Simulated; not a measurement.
## O_N (−1) in a 126-atom cell of Si3N4 (P6_3/m)

Wanted: the geometry of O_N at charge −1 in Si3N4 (P6_3/m), and the states that it brings. We take a cell of 126 host atoms with 1 N taken out and 1 O put in.

Main program and level: unnamed code; plane-wave PAW DFT, PBEsol; relaxation and single points of a defect supercell at fixed charge in a uniform background.

### 1. Set-up

The cell holds 126 atoms: 54 Si, 71 N and 1 O. Cell: a = 13.206 Å, b = 13.206 Å, c = 8.731 Å, α = 90.0°, β = 90.0°, γ = 120.0°. It derives from Si3N4 (space group P6_3/m). Nearest the centre at fractional (0.576, 0.453, 0.583): O83 at 0.00 Å, Si101 at 1.74 Å, Si59 at 1.74 Å, Si56 at 1.74 Å, N62 at 2.78 Å, N123 at 2.82 Å, N81 at 2.82 Å, N116 at 2.82 Å. The cell carries charge −1.

The host's dielectric constants go in as inputs: (4.29, 4.29, 4.37) for the electrons alone, (8.29, 8.29, 8.25) with the ions, from a response run on this crystal (DFPT, PBEsol) at that run's own cell.

The cell's shortest repeat is 8.7 Å.

### 2. Geometry, PBEsol

Random displacements of about 0.05 Å break the site symmetry at the start, so that the relaxation can reach a distorted minimum if there is one. Forces are taken at one point at (¼, ¼, ¼). The cell holds 1 electron more than the neutral one, with a uniform background that keeps it neutral on the whole.

qm1.relax/input.yaml reads:

```yaml
crystal:
  lattice:
    - [11.43668588, 6.60297367, 0.0]
    - [-11.43668588, 6.60297367, 0.0]
    - [0.0, 0.0, 2.91025578]
  atoms:
    - { symbol: Si, position: [0.01950046, 0.80655545, 0.75] }
    - { symbol: Si, position: [0.3528338, 0.47322211, 0.75] }
    - { symbol: Si, position: [0.68616713, 0.13988878, 0.75] }
    - { symbol: Si, position: [0.21294502, 0.01950046, 0.25] }
    - { symbol: Si, position: [0.54627835, 0.68616713, 0.25] }
    - { symbol: Si, position: [0.87961168, 0.3528338, 0.25] }
    - { symbol: Si, position: [0.13988878, 0.45372165, 0.25] }
    - { symbol: Si, position: [0.47322211, 0.12038832, 0.25] }
    - { symbol: Si, position: [0.80655545, 0.78705498, 0.25] }
    - { symbol: Si, position: [0.19344455, 0.21294502, 0.75] }
    - { symbol: Si, position: [0.52677789, 0.87961168, 0.75] }
    - { symbol: Si, position: [0.86011122, 0.54627835, 0.75] }
    - { symbol: Si, position: [0.12038832, 0.6471662, 0.75] }
    - { symbol: Si, position: [0.45372165, 0.31383287, 0.75] }
    - { symbol: Si, position: [0.78705498, 0.98049954, 0.75] }
    - { symbol: Si, position: [0.31383287, 0.86011122, 0.25] }
    - { symbol: Si, position: [0.6471662, 0.52677789, 0.25] }
    - { symbol: Si, position: [0.98049954, 0.19344455, 0.25] }
    - { symbol: "N", position: [0.0, 0.66666667, 0.75] }
    - { symbol: "N", position: [0.33333333, 0.33333333, 0.75] }
    - { symbol: "N", position: [0.66666667, 0.0, 0.75] }
    - { symbol: "N", position: [0.0, 0.33333333, 0.25] }
    - { symbol: "N", position: [0.33333333, 0.0, 0.25] }
    - { symbol: "N", position: [0.66666667, 0.66666667, 0.25] }
    - { symbol: "N", position: [0.21345843, 0.45653274, 0.75] }
    - { symbol: "N", position: [0.54679176, 0.12319941, 0.75] }
    - { symbol: "N", position: [0.8801251, 0.78986608, 0.75] }
    - { symbol: "N", position: [0.09025902, 0.8801251, 0.25] }
    - { symbol: "N", position: [0.42359235, 0.54679176, 0.25] }
    - { symbol: "N", position: [0.75692569, 0.21345843, 0.25] }
    - { symbol: "N", position: [0.12319941, 0.57640765, 0.25] }
    - { symbol: "N", position: [0.45653274, 0.24307431, 0.25] }
    - { symbol: "N", position: [0.78986608, 0.90974098, 0.25] }
    - { symbol: "N", position: [0.21013392, 0.09025902, 0.75] }
    - { symbol: "N", position: [0.54346726, 0.75692569, 0.75] }
    - { symbol: "N", position: [0.87680059, 0.42359235, 0.75] }
    - { symbol: "N", position: [0.1198749, 0.21013392, 0.25] }
    - { symbol: "N", position: [0.45320824, 0.87680059, 0.25] }
    - { symbol: "N", position: [0.78654157, 0.54346726, 0.25] }
    - { symbol: "N", position: [0.24307431, 0.78654157, 0.75] }
    - { symbol: "N", position: [0.57640765, 0.45320824, 0.75] }
    - { symbol: "N", position: [0.90974098, 0.1198749, 0.75] }
  supercell: [1, 1, 3]
  defects: [{ substitution: { at: 82, symbol: O } }]
total_charge: -1
basis:
  ecutwfc: 420
  xc_grid: 2
hamiltonian:
  xc: pbesol
  pseudopotentials: { kind: paw, paw: { folder: soft_1 }, xc_functional: pbe }
kpoints:
  mp_grid: { grid: [1, 1, 1], shift: [0.25, 0.25, 0.25] }
scf:
  occupations: { method: fixed }
  max_iter: 80
output:
  forces: true
  charged_corrections: { epsilon: [4.29, 4.29, 4.37], static_epsilon: [8.29, 8.29, 8.25] }
relax:
  f_tol: 0.02
  max_steps: 80
  random_displacement: { amplitude: 0.05, seed: 8900 }
checkpoint:
  write: "../qm1.relax.run"
  compress: false
  write_wavefunctions: true
  write_every: 100000
```

Started as:

```sh
$ dft run input.yaml --threads 8 --pin off --max-ram 22609MiB --backend cpu --events-out ev --progress --plain --runs-dir out
```

Numbers of over 12 decimals in the logs are rounded to 6 here.

The log of the run:

```text
[... repeated set-up lines and file paths are left out, and long positions are rounded to six places ...]
Engine: dft, aarch64-unknown-linux-gnu
Pseudopotentials: kind: paw
Pseudopotential: Si, paw, valence charge 4, recommended cutoff 420 eV (normal), soft_1/Si.paw
Pseudopotential: N, paw, valence charge 5, recommended cutoff 420 eV (normal), soft_1/N.paw
Pseudopotential: O, paw, valence charge 6, recommended cutoff 420 eV (normal), soft_1/O.paw
Functional definition: PBEsol
  exchange = pbesol_x
  correlation = pbesol_c
Crystal: 126 atoms, lattice volume = 1318.628 Å³
Basis set: ecut = 420 eV, 25805 PW (Γ), exchange–correlation on 180×180×120 points (8 copies of the dense FFT grid, shifted against one another)
Bands: 415, of which v1, the nominal top of the filled ones, is band 289 counted from 1 (288 counted from 0)
Symmetry: 1 space group operations
k-points: 1
Non-local potential: Si, projectors of the file, l = 0: 2, l = 1: 2, l = 2: 1
Non-local potential: N, projectors of the file, l = 0: 2, l = 1: 2, l = 2: 1
Non-local potential: O, projectors of the file, l = 0: 2, l = 1: 2, l = 2: 1
PAW form: soft (Blöchl's): semilocal exchange-correlation on the pseudo side does not see the compensation charge
PAW frozen core: Si, regenerated for the run's functional, and the local potential with it (the file was generated under x = pbe(κ = 0.804, μ = 0.219515), c = pbe(β = 0.066725))
PAW frozen core: N, regenerated for the run's functional, and the local potential with it (the file was generated under x = pbe(κ = 0.804, μ = 0.219515), c = pbe(β = 0.066725))
PAW frozen core: O, regenerated for the run's functional, and the local potential with it (the file was generated under x = pbe(κ = 0.804, μ = 0.219515), c = pbe(β = 0.066725))
PAW one-centre angular grid: Si, 110 points (default); XC on 64 Gauss nodes
PAW one-centre angular grid: N, 110 points (default); XC on 64 Gauss nodes
PAW one-centre angular grid: O, 110 points (default); XC on 64 Gauss nodes
Initial density: superposition of atomic densities (chi_scale 0.1, normalization cell, long waves kept (reshape's long-wave potential 0.20 eV rms))
Initial wavefunctions: pseudopotential atomic-orbital guess
Functional: x = pbesol(κ = 0.804, μ = 0.123457), c = pbesol(β = 0.046)
SCF iter   1: F=—  HF=-61220.092048 eV  |F-HF|=—  |Δ(HF+E_count)|=         —  Δρ=1.46e-1  dr2=3.04e2  ethr=3.10e-3  ⟨swp⟩=7.0  Hψ=1655  notcnv=0  defer=121
preconditioner: auto → Resta (q_TF=auto, 2.378 Å⁻¹)  ε∞=3.6  [insulator: Δε(μ)=0.026 eV  Ē_g=15.359 eV  n_scr=282 (ndim 8)  ℏωp=24.6 eV  f_vac=0.011  ε∞_Penn≈3.6]
SCF iter   2: F=—  HF=-61129.478398 eV  |F-HF|=—  |Δ(HF+E_count)|=    9.06e1  Δρ=4.88e-2  dr2=1.88e1  ethr=3.10e-3  ⟨swp⟩=4.0  Hψ=951  notcnv=0  defer=121
SCF iter   3: F=—  HF=-61126.009424 eV  |F-HF|=—  |Δ(HF+E_count)|=    3.47e0  Δρ=2.41e-2  dr2=4.64e0  ethr=3.10e-3  ⟨swp⟩=2.0  Hψ=717  notcnv=0  defer=123
SCF iter   4: F=—  HF=-61125.732507 eV  |F-HF|=—  |Δ(HF+E_count)|=   2.77e-1  Δρ=1.10e-2  dr2=2.69e0  ethr=8.02e-4  ⟨swp⟩=4.0  Hψ=727  notcnv=0  defer=124
SCF iter   5: F=—  HF=-61125.286663 eV  |F-HF|=—  |Δ(HF+E_count)|=   4.46e-1  Δρ=1.82e-3  dr2=9.01e-2  ethr=4.65e-4  ⟨swp⟩=4.0  Hψ=596  notcnv=0  defer=124
SCF iter   6: F=—  HF=-61125.304836 eV  |F-HF|=—  |Δ(HF+E_count)|=   1.82e-2  Δρ=9.10e-4  dr2=2.40e-2  ethr=1.56e-5  ⟨swp⟩=4.0  Hψ=719  notcnv=0  defer=124
SCF iter   7: F=—  HF=-61125.309912 eV  |F-HF|=—  |Δ(HF+E_count)|=   5.08e-3  Δρ=4.89e-4  dr2=8.18e-3  ethr=4.16e-6  ⟨swp⟩=3.0  Hψ=588  notcnv=0  defer=124
SCF iter   8: F=—  HF=-61125.310035 eV  |F-HF|=—  |Δ(HF+E_count)|=   1.24e-4  Δρ=1.59e-4  dr2=4.97e-4  ethr=1.41e-6  ⟨swp⟩=3.0  Hψ=707  notcnv=0  defer=124
SCF iter   9: F=—  HF=-61125.310410 eV  |F-HF|=—  |Δ(HF+E_count)|=   3.74e-4  Δρ=8.38e-5  dr2=1.17e-4  ethr=8.60e-8  ⟨swp⟩=3.0  Hψ=584  notcnv=0  defer=124
SCF iter  10: F=—  HF=-61125.310495 eV  |F-HF|=—  |Δ(HF+E_count)|=   8.57e-5  Δρ=3.77e-5  dr2=2.16e-5  ethr=2.02e-8  ⟨swp⟩=3.0  Hψ=584  notcnv=0  defer=124
SCF iter  11: F=-61125.310505 eV  HF=-61125.310505 eV  |F-HF|=3.53e-7  |Δ(HF+E_count)|=   9.44e-6  Δρ=1.21e-5  dr2=2.95e-6  ethr=1.73e-9  ⟨swp⟩=5.0  Hψ=1218  notcnv=0
SCF 1 converged in 11 iterations: F = -61125.310505 eV  dr2 = 2.95e-6
  greatest PAW one-centre occupation: 0.894 electrons in one spin orbital (limit 2), on the O atom at site 82 (counted from 0), in its partial waves of l = 0
relax step   1: F+E_penalty+E_count = -61125.31050454 eV  Δ(F+E_penalty+E_count) = +0.000e0 eV  max|allowed force component| = 3.386e0 eV/Å  Δτ_max = 0.0000 Å  (11 SCF iters, dr2 threshold 1.00e-5 eV, accepted)
[... the SCF cycles and remarks between the steps are left out from here to the last step ...]
relax step   2: F+E_penalty+E_count = -61128.62279747 eV  Δ(F+E_penalty+E_count) = -3.312e0 eV  max|allowed force component| = 1.947e0 eV/Å  Δτ_max = 0.0499 Å  (5 SCF iters, dr2 threshold 1.00e-4 eV, accepted)
relax step   3: F+E_penalty+E_count = -61130.65487017 eV  Δ(F+E_penalty+E_count) = -2.032e0 eV  max|allowed force component| = 1.008e0 eV/Å  Δτ_max = 0.2000 Å  (6 SCF iters, dr2 threshold 1.00e-4 eV, accepted)
relax step   4: F+E_penalty+E_count = -61131.35031799 eV  Δ(F+E_penalty+E_count) = -6.954e-1 eV  max|allowed force component| = 2.103e0 eV/Å  Δτ_max = 0.2000 Å  (6 SCF iters, dr2 threshold 1.00e-4 eV, accepted)
relax step   5: F+E_penalty+E_count = -61131.86138057 eV  Δ(F+E_penalty+E_count) = -5.111e-1 eV  max|allowed force component| = 1.958e0 eV/Å  Δτ_max = 0.1067 Å  (5 SCF iters, dr2 threshold 1.00e-4 eV, accepted)
relax step   6: F+E_penalty+E_count = -61131.61811335 eV  Δ(F+E_penalty+E_count) = +2.433e-1 eV  max|allowed force component| = 3.999e0 eV/Å  Δτ_max = 0.1951 Å  (6 SCF iters, dr2 threshold 1.00e-4 eV, rejected (line search))
relax step   7: F+E_penalty+E_count = -61132.14557570 eV  Δ(F+E_penalty+E_count) = -2.842e-1 eV  max|allowed force component| = 5.308e-1 eV/Å  Δτ_max = 0.0863 Å  (9 SCF iters, accepted)
relax step   8: F+E_penalty+E_count = -61132.21625956 eV  Δ(F+E_penalty+E_count) = -7.068e-2 eV  max|allowed force component| = 7.379e-1 eV/Å  Δτ_max = 0.1000 Å  (6 SCF iters, dr2 threshold 2.07e-5 eV, accepted)
relax step   9: F+E_penalty+E_count = -61132.30841983 eV  Δ(F+E_penalty+E_count) = -9.216e-2 eV  max|allowed force component| = 8.689e-1 eV/Å  Δτ_max = 0.1462 Å  (6 SCF iters, dr2 threshold 4.00e-5 eV, accepted)
relax step  10: F+E_penalty+E_count = -61132.43723310 eV  Δ(F+E_penalty+E_count) = -1.288e-1 eV  max|allowed force component| = 6.643e-1 eV/Å  Δτ_max = 0.1147 Å  (5 SCF iters, dr2 threshold 1.00e-4 eV, accepted)
relax step  11: F+E_penalty+E_count = -61132.56682044 eV  Δ(F+E_penalty+E_count) = -1.296e-1 eV  max|allowed force component| = 1.812e0 eV/Å  Δτ_max = 0.1951 Å  (5 SCF iters, dr2 threshold 1.00e-4 eV, accepted)
relax step  12: F+E_penalty+E_count = -61132.64064729 eV  Δ(F+E_penalty+E_count) = -7.383e-2 eV  max|allowed force component| = 6.736e-1 eV/Å  Δτ_max = 0.2000 Å  (5 SCF iters, dr2 threshold 1.00e-4 eV, accepted)
relax step  13: F+E_penalty+E_count = -61132.68404609 eV  Δ(F+E_penalty+E_count) = -4.340e-2 eV  max|allowed force component| = 5.710e-1 eV/Å  Δτ_max = 0.0898 Å  (5 SCF iters, dr2 threshold 6.27e-5 eV, accepted)
relax step  14: F+E_penalty+E_count = -61132.69787422 eV  Δ(F+E_penalty+E_count) = -1.383e-2 eV  max|allowed force component| = 5.835e-1 eV/Å  Δτ_max = 0.0673 Å  (5 SCF iters, dr2 threshold 4.51e-5 eV, accepted)
relax step  15: F+E_penalty+E_count = -61132.73040284 eV  Δ(F+E_penalty+E_count) = -3.253e-2 eV  max|allowed force component| = 1.356e-1 eV/Å  Δτ_max = 0.0463 Å  (5 SCF iters, dr2 threshold 1.00e-4 eV, accepted)
relax step  16: F+E_penalty+E_count = -61132.73079553 eV  Δ(F+E_penalty+E_count) = -3.927e-4 eV  max|allowed force component| = 1.736e-1 eV/Å  Δτ_max = 0.0355 Å  (6 SCF iters, dr2 threshold 1.15e-6 eV, accepted)
relax step  17: F+E_penalty+E_count = -61132.73925176 eV  Δ(F+E_penalty+E_count) = -8.456e-3 eV  max|allowed force component| = 2.882e-2 eV/Å  Δτ_max = 0.0276 Å  (6 SCF iters, dr2 threshold 1.88e-6 eV, accepted)
relax step  18: F+E_penalty+E_count = -61132.73941107 eV  Δ(F+E_penalty+E_count) = -1.593e-4 eV  max|allowed force component| = 3.109e-2 eV/Å  Δτ_max = 0.0027 Å  (5 SCF iters, accepted)
SCF iter   1: F=—  HF=-61132.740188 eV  |F-HF|=—  |Δ(HF+E_count)|=         —  Δρ=4.80e-5  dr2=2.43e-5  ethr=4.78e-8  ⟨swp⟩=5.0  Hψ=794  notcnv=0  defer=122
SCF iter   2: F=—  HF=-61132.739454 eV  |F-HF|=—  |Δ(HF+E_count)|=   7.34e-4  Δρ=2.45e-5  dr2=5.71e-6  ethr=4.20e-9  ⟨swp⟩=2.0  Hψ=712  notcnv=0  defer=122
SCF iter   3: F=—  HF=-61132.739453 eV  |F-HF|=—  |Δ(HF+E_count)|=   1.65e-6  Δρ=7.02e-6  dr2=5.12e-7  ethr=9.87e-10  ⟨swp⟩=2.0  Hψ=582  notcnv=0  defer=122
SCF iter   4: F=-61132.739452 eV  HF=-61132.739452 eV  |F-HF|=6.69e-9  |Δ(HF+E_count)|=   1.12e-7  Δρ=1.64e-6  dr2=3.00e-8  ethr=1.73e-11  ⟨swp⟩=5.0  Hψ=1287  notcnv=0
SCF 19 converged in 4 iterations: F = -61132.739452 eV  dr2 = 3.00e-8
relax step  19: F+E_penalty+E_count = -61132.73945244 eV  Δ(F+E_penalty+E_count) = -4.136e-5 eV  max|allowed force component| = 8.717e-3 eV/Å  Δτ_max = 0.0014 Å  (4 SCF iters, accepted)
NSCF: frozen V_eff on 1 k-points
the band table was solved once a step of the walk had ended and its energy, with any forces and stress, was formed, with the checks that follow a solve (2191 applications of the Hamiltonian). They found nothing against the state; [...]
SCF converged after 4 iterations
Free energy (F): -61132.739452 eV
Harris-Foulkes:  -61132.739452 eV  (|F-HF|=6.69e-9)
Internal energy: -61132.739452 eV  (E = F + TS)
E sigma→0 (E₀):  -61132.739452 eV
Fermi energy:    9.435982 eV
--- Per-component energies (eV) ---
  E_band       = 486.605560
  E_kinetic    = 12012.200325
  E_local      = -18527.968927  (includes V_loc(G=0)·N_el)
  E_nonlocal   = 3694.914810
  E_hartree    = 6546.607356
  E_xc         = -7397.612632
  E_vxc        = -8162.767855  (∫ρ·V_xc dr)
  E_paw        = -35830.452362  (= ΣΔE_a)
  E_vpaw       = -1623.052625  (= ΣTr[D̂ρ^β])
  E_aug_tail   = 0.064547  (compensation charges beyond the density's cutoff)
  E_ewald      = -21634.227152
  E_core_change = 3.734582  (= ΣΔE_core)
  E_smearing   = -0.000000  (= −TS)
  E_closure    = 0.000000  (closes the sum)
  E_deformation_potential = -16.269782  (in the stress; not in F)
  Σ components = -61132.739452   (vs F -61132.739452, Δ=0.00e0)
--- Forces (eV/Å), atoms counted from 1 ---
  atom   1  Si     0.00034990     0.00033137    -0.00019437
  atom   2  Si     0.00106408    -0.00079521     0.00111346
  [... 53 atoms left out ...]
  atom  56  Si     0.00304851     0.00163336     0.00270156
  [... 2 atoms left out ...]
  atom  59  Si     0.00413003    -0.00267653     0.00620736
  [... 2 atoms left out ...]
  atom  62  N     -0.00193855    -0.00458180     0.00142465
  [... 11 atoms left out ...]
  atom  74  N      0.00082256     0.00004935    -0.00194785
  [... 6 atoms left out ...]
  atom  81  N     -0.00160259    -0.00020615    -0.00237049
  [... 1 atom left out ...]
  atom  83  O     -0.00578507     0.00871664    -0.00704395
  [... 17 atoms left out ...]
  atom 101  Si    -0.00006401    -0.00215841     0.00123006
  [... 6 atoms left out ...]
  atom 108  N      0.00135888    -0.00009765     0.00029629
  [... 7 atoms left out ...]
  atom 116  N      0.00126807    -0.00165896    -0.00180859
  [... 6 atoms left out ...]
  atom 123  N     -0.00120788    -0.00131877    -0.00180366
  [... 3 atoms left out ...]
  max |Σ_I F_I| component: 4.12e-5 eV/Å
--- Charged-cell corrections in eV (Makov–Payne, q = -1.000 e, ε = [8.290, 8.290, 8.250]) ---
  F (periodic)     = -61132.739452  (uncorrected; the corrections below are reported, never added to it)
  E_corr1          = +0.218289  (monopole, q²α_M/2ε̄L, of the cell on which ε is isotropic)
  F Makov-Payne    = -61132.521163  (F + E_corr1; no measured alignment; for a localised charge, not one spread in a band: unchecked)
  no potential alignment in this run, which stands beside a crystal: run the host's input off dft write-host-input, and read the two finished runs by dft place-levels (neither reads a slab, a wire or a sheet, whose cell leaves a vacuum)
--- Band table (eV) ---
  k-point 0: bands = ["-11.5091", "-9.8704", "-9.7489", "-9.5372", [... 407 left out ...] "17.1303", "17.1655", "17.1840", "17.2080"]
--- Relaxed structure (19 steps of the walk, 18 accepted, 0 SCFs on fresh bases) ---
  F+E_penalty+E_count = -61132.73945244 eV   max|allowed force component| = 8.717e-3 eV/Å
  atoms:
    - { symbol: Si, position: [0.018958, 0.806192, 0.252542] }
    - { symbol: Si, position: [0.352213, 0.473702, 0.250049] }
    [... 53 atoms left out ...]
    - { symbol: Si, position: [0.430050, 0.298552, 0.569092] }
    [... 2 atoms left out ...]
    - { symbol: Si, position: [0.645735, 0.523002, 0.445121] }
    [... 2 atoms left out ...]
    - { symbol: N, position: [0.315863, 0.324569, 0.589156] }
    [... 11 atoms left out ...]
    - { symbol: N, position: [0.446260, 0.232088, 0.407882] }
    [... 6 atoms left out ...]
    - { symbol: N, position: [0.787733, 0.541586, 0.421633] }
    [... 1 atom left out ...]
    - { symbol: O, position: [0.511614, 0.432554, 0.513204] }
    [... 17 atoms left out ...]
    - { symbol: Si, position: [0.662632, 0.535741, 0.734080] }
    [... 6 atoms left out ...]
    - { symbol: N, position: [0.670619, 0.673009, 0.759988] }
    [... 7 atoms left out ...]
    - { symbol: N, position: [0.458115, 0.247591, 0.739744] }
    [... 6 atoms left out ...]
    - { symbol: N, position: [0.801241, 0.552651, 0.757947] }
    [... 3 atoms left out ...]
```

Elapsed: 4.6 min, on 8 threads of Arm Neoverse V2, shared host; peak memory 3.1 GiB.

Relaxation path:

| step | energy less that of the first step (eV) | largest force component (eV/Å) |
| --- | --- | --- |
| 1 | 0.0000 | 3.3863 |
| 2 | -3.3123 | 1.9467 |
| 3 | -5.3444 | 1.0077 |
| 4 | -6.0398 | 2.1031 |
| 5 | -6.5509 | 1.9584 |
| 6 | -6.3076 | 3.9992 |
| 7 | -6.8351 | 0.5308 |
| 8 | -6.9058 | 0.7379 |
| 9 | -6.9979 | 0.8689 |
| 10 | -7.1267 | 0.6643 |
| 11 | -7.2563 | 1.8119 |
| 12 | -7.3301 | 0.6736 |
| 13 | -7.3735 | 0.5710 |
| 14 | -7.3874 | 0.5835 |
| 15 | -7.4199 | 0.1356 |
| 16 | -7.4203 | 0.1736 |
| 17 | -7.4287 | 0.0288 |
| 18 | -7.4289 | 0.0311 |
| 19 | -7.4289 | 0.0087 |

Relaxation step 6 was tried and not accepted.

The atoms that moved most (Å, from the sites as typed, ahead of the random displacement, the mean shift of all atoms taken out):

| atom | dx | dy | dz | length |
| --- | --- | --- | --- | --- |
| O83 | -0.501 | -0.562 | -0.616 | 0.973 |
| Si56 | -0.093 | -0.255 | -0.128 | 0.300 |
| Si59 | 0.030 | -0.032 | 0.245 | 0.249 |
| Si101 | 0.078 | 0.163 | -0.142 | 0.230 |
| N62 | -0.096 | -0.171 | 0.047 | 0.202 |
| N123 | 0.066 | 0.160 | 0.066 | 0.185 |
| N74 | 0.012 | -0.138 | -0.080 | 0.160 |
| Si52 | -0.045 | -0.132 | 0.020 | 0.141 |

The largest force component ends at 0.0087 eV/Å, within the tolerance of 0.02 eV/Å. The energy fell by 7.43 eV, counted from the randomly displaced start.

Neighbours of O83 at the end:

| atom | distance (Å) |
| --- | --- |
| Si56 | 1.620 |
| Si59 | 1.674 |
| N62 | 2.339 |
| N41 | 2.454 |
| Si44 | 2.481 |
| N74 | 2.513 |
| N71 | 2.594 |
| Si101 | 2.614 |
| Si14 | 2.648 |

Among the bonds that opened: Si101–O83 1.74 to 2.61 Å.

Among the atoms that came to bonding distance: Si101–Si59 2.53 Å (from 2.91).

(Part 1 of 2 ends here.)

[Logs are printed without paths, hosts, clocks, repeated set-up lines and the standing remarks that a program may print on its own settings, such as how far it seeks lower states.]

[Hosts, paths, dates, database ids (printed as entryN), source tags and the programs' standing remarks are cut or masked in the printed files.]

[A defect's name tells the site on which it was built; relaxed atoms can leave that site.]

[For some hosts the program warned that the k-mesh of the response run may be too coarse for force constants and the static dielectric constant; such warnings are not shown here.]
